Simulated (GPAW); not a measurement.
# A GW chain in GPAW: PbSe (Clausthalite), part 2 of 2

Wanted: ground state, empty states, screening and self-energy for PbSe (Clausthalite).

GPAW 26.7.0; PBE and many-body steps on it, plane waves. Known limits of the many-body steps: not at the basis limit; model gap, bands may invert with spin-orbit coupling; no spin-orbit coupling; coarse k mesh.

So far. Step 3 (Bands along the symmetry lines): The gap is 0.245 eV, as in the run before at this level. Step 4 (Empty states on the mesh, 4×4×4 mesh, 686 bands): On this mesh the gap is 0.245 eV.

## Step 5: Screening and self-energy, 4×4×4 mesh, 314 bands, screening to 180 eV

G0W0 replaces the xc potential by the self-energy, built once from these orbitals. Only a window of levels is corrected, while the sums run over the empty bands that the input names.

This step: G0W0 on PBE, plane waves, PAW.

Contents of run.py:

```python
import json
import numpy as np
from gpaw.mpi import world
from gpaw.response.g0w0 import G0W0

gw = G0W0('full.gpw',
    filename='gw',
    kpts=[0, 7],
    bands=(8, 12),
    ecut=180,
    nbands=314,
    integrate_gamma='WS',
    ppa=True)
gw.calculate()
res = {mode: {k: v for k, v in r.items() if k != 'sigma_eskwn'}
       for mode, r in gw.all_results.items()}

if world.rank == 0:
    with open('result.json', 'w') as f:
        json.dump(res, f, default=lambda x: x.tolist())
```

Run with:

```
mpirun -n 4 gpaw python run.py
```

Numbers of over 12 decimals in the logs are rounded to 6 here.

What it wrote:

```text
Using integrator: PointIntegrator
FrequencyGridDescriptor(from 0.000+0.000j to 0.000+27.211j eV, 2 points)
Nonperiodic BCs:  [False False False]
Using integrator: PointIntegrator
FrequencyGridDescriptor(from 0.000+0.000j to 0.000+27.211j eV, 2 points)
Nonperiodic BCs:  [False False False]
  ___  _ _ _
 |   || | | |
 | | || | | |
 |__ ||_____|
 |___|

BZ k-points: Symmetries present (total): 48

  [... matrices ...]
64 k-points: 4 x 4 x 4 Monkhorst-Pack grid + [1/8,1/8,1/8]
8 k-points in the irreducible part of the Brillouin zone
       k-points in crystal coordinates                weights
   0:     0.00000000    0.00000000    0.00000000          1/64
   1:     0.25000000    0.25000000    0.00000000          6/64
   2:     0.25000000    0.25000000    0.25000000          8/64
   3:     0.50000000    0.25000000   -0.25000000          6/64
   4:     0.50000000    0.25000000    0.25000000         12/64
   5:     0.50000000    0.50000000    0.00000000          3/64
   6:     0.50000000    0.50000000    0.25000000         24/64
   7:     0.50000000    0.50000000    0.50000000          4/64

Distributing spins, k-points and bands (1 x 2 x 4) over 4 processes
Number of blocks: 1

Quasi particle states:
k-points (IBZ indices): [0, 7]
Band range: (8, 12)
  [... matrices ...]
Computational parameters:
Plane wave cut-off: 180 eV
Number of bands: 314
Coulomb cutoff: None
Broadening: 0.1 eV

fxc modes: GW
Kernel: RPA
Using Godby-Needs plasmon-pole approximation:
  Fitting energy: i*E0, E0 = 1.000 Hartree
Summing all q:

Calculating screened Coulomb potential
No Coulomb truncation
FrequencyGridDescriptor(from 0.000+0.000j to 0.000+27.211j eV, 2 points)
Removing empty qpoint cache files...

Calculating chi0 body with:
    Ground state adapter containing:
    Number of spins: 1
    Number of kpoints: 64
    Number of irreducible kpoints: 8
    Number of completely occupied states: 10
    Number of partially occupied states: 10
    Occupied states memory: 2.109375 M / cpu

    Linear response parametrization:
    q_c: [0.0, 0.0, 0.0]
    Number of frequency points: 2
    Planewave cutoff: 180.0
    Number of bands: 314
    Number of planewaves: 331
    Broadening (eta): 1e-06
    comm.size: 4
    kncomm.size: 4
    blockcomm.size: 1

    Memory estimate of potentially large arrays:
        chi0_wGG: 3.343536 M / cpu
Integrating chi0 body.

Symmetries of q_c:
    Direct symmetries (Uq -> q): 48
    Indirect symmetries (TUq -> q): 0
In total 48 allowed symmetries.

  [... matrices ...]
8 groups of equivalent kpoints. 87.5% reduction.

Integral kind: response function
Integrating chi0 head and wings.

Symmetries of q_c:
    Direct symmetries (Uq -> q): 48
    Indirect symmetries (TUq -> q): 0
In total 48 allowed symmetries.

  [... matrices ...]
8 groups of equivalent kpoints. 87.5% reduction.

Integral kind: response function wings

Calculating chi0 body with:
    Ground state adapter containing:
    Number of spins: 1
    Number of kpoints: 64
    Number of irreducible kpoints: 8
    Number of completely occupied states: 10
    Number of partially occupied states: 10
    Occupied states memory: 2.109375 M / cpu

    Linear response parametrization:
[... the further q-points ...]

Results:
f:      Occupation numbers
eps:     KS-eigenvalues [eV]
vxc:     KS vxc [eV]
exx:     Exact exchange [eV]
sigma:   Self-energies [eV]
dsigma:  Self-energy derivatives
Z:       Renormalization factors
qp:      QP-energies [eV]

k-point 0 (0): (0.000, 0.000, 0.000)                GW
band       f     eps     vxc     exx   sigma  dsigma       Z      qp
                                                                   GW
   8   1.000   4.214 -14.165 -16.750   1.896  -0.303   0.767   3.685
   9   1.000   4.214 -14.165 -16.750   1.896  -0.303   0.767   3.685
  10   0.000  10.793 -13.474  -8.567  -4.841  -0.289   0.776  10.844
  11   0.000  10.793 -13.474  -8.567  -4.841  -0.289   0.776  10.844

k-point 1 (7): (0.500, 0.500, 0.500)                GW
band       f     eps     vxc     exx   sigma  dsigma       Z      qp
                                                                   GW
   8   1.000   4.628 -14.794 -17.183   1.707  -0.296   0.772   4.102
   9   1.000   6.140 -15.903 -16.812   0.495  -0.272   0.786   5.815
  10   0.000   6.385 -11.271  -8.143  -3.378  -0.247   0.802   6.184
  11   0.000   7.779 -11.907  -8.446  -3.628  -0.250   0.800   7.646
```

Wall time 2.7 min (4 MPI ranks of Arm Neoverse V1, shared host); peak memory 1.6 GiB.

This step gave:

| Item | Value |
| --- | --- |
| G0W0 gap on the points computed | 0.3696 eV |
| least direct G0W0 gap on the computed points | 0.3696 eV |
| Z at the valence top | 0.7864 |
| Z at the conduction bottom | 0.8020 |
| starting gap on the mesh | 0.2446 eV |
| k of the valence top | 0.5, 0.5, 0.5 |
| k of the conduction bottom | 0.5, 0.5, 0.5 |

The gap on the mesh goes from 0.24 eV to 0.37 eV, a correction of +0.13 eV.

Limits: finite bands, cutoff and mesh; model gap, bands may invert with spin-orbit coupling; no spin-orbit coupling; coarse k mesh. v1 is the top filled band, c1 the lowest empty one. The levels before and after the correction (eV, zero at the valence-band top of each column):

```tsv
	conduction bottom	valence top
Kohn-Sham	0.24	0.00
G0W0	0.37	0.00
```

```tsv
	level	energy (eV)
Kohn-Sham	(0.5 0.5 0.5) v2	-1.513
Kohn-Sham	(0.5 0.5 0.5) v1	0.000
Kohn-Sham	(0.5 0.5 0.5) c1	0.245
Kohn-Sham	(0.5 0.5 0.5) c2	1.638
G0W0	(0.5 0.5 0.5) v2	-1.712
G0W0	(0.5 0.5 0.5) v1	0.000
G0W0	(0.5 0.5 0.5) c1	0.370
G0W0	(0.5 0.5 0.5) c2	1.831
```

## Step 6: Where the time went

Times are wall times on 4 MPI ranks of Arm Neoverse V1, shared host, good to a factor of about two.

```tsv
step	time	share	memory (GiB)
ground state	5.9 s	3 %	0.63
bands along the symmetry lines	10 s	5 %	0.68
empty states on the mesh	11 s	6 %	1.2
screening and self-energy	2.7 min	86 %	1.6
```

## Step 7: Summary of results

```
PBE gap              : 0.24 eV, direct
G0W0 gap on the mesh : 0.37 eV
GW settings          : 4×4×4 mesh, 314 bands, screening to 180 eV, Godby-Needs plasmon pole
known limits         : not at the basis limit; model gap, bands may invert with spin-orbit coupling; no spin-orbit coupling; coarse k mesh
```

G0W0 moves the gap on the mesh from 0.24 eV to 0.37 eV (+0.13 eV), with Z of 0.79 and 0.80 at the edges. Only 2 of the mesh's irreducible points were corrected, so a valley elsewhere could overtake. The dearest step here is «screening and self-energy». Bands and cutoff are finite, so the gap is not at the basis limit. The miss can reach some tenths of an eV and take either sign; the mesh is an error of its own. These stock PAW sets were not made for GW; the filled d or f shell of Se lies in the frozen core, which bears on start and correction. In the G0W0 run levels were corrected at 2 k points alone, so a gap called «on the mesh» is the least over those, and an edge elsewhere would be missed. The 4×4×4 mesh is coarse for this cell, which bears on the long-range parts of exchange and screening. Where an edge is built on 6p states of lead, bismuth or thallium, scalar-relativistic gaps usually stand too wide, by a few tenths to over one eV. With atoms this heavy and so narrow a gap, spin-orbit coupling can invert the bands. These scalar-relativistic gaps are then model values, not to be set against experiment, and a spin-orbit change taken from DFT can't simply be added.

[Paths, hosts, dates, memory and timing lines, banners, echoed tables and standing remarks are left out of the program output.]

[Logs are printed without paths, hosts, clocks, repeated set-up lines and the standing remarks that a program may print on its own settings, such as how far it seeks lower states.]

[Runs of the session that timed out or met a known fault of the program may be left out.]

[Hosts, paths, dates, database ids (printed as entryN), source tags and the programs' standing remarks are cut or masked in the printed files.]
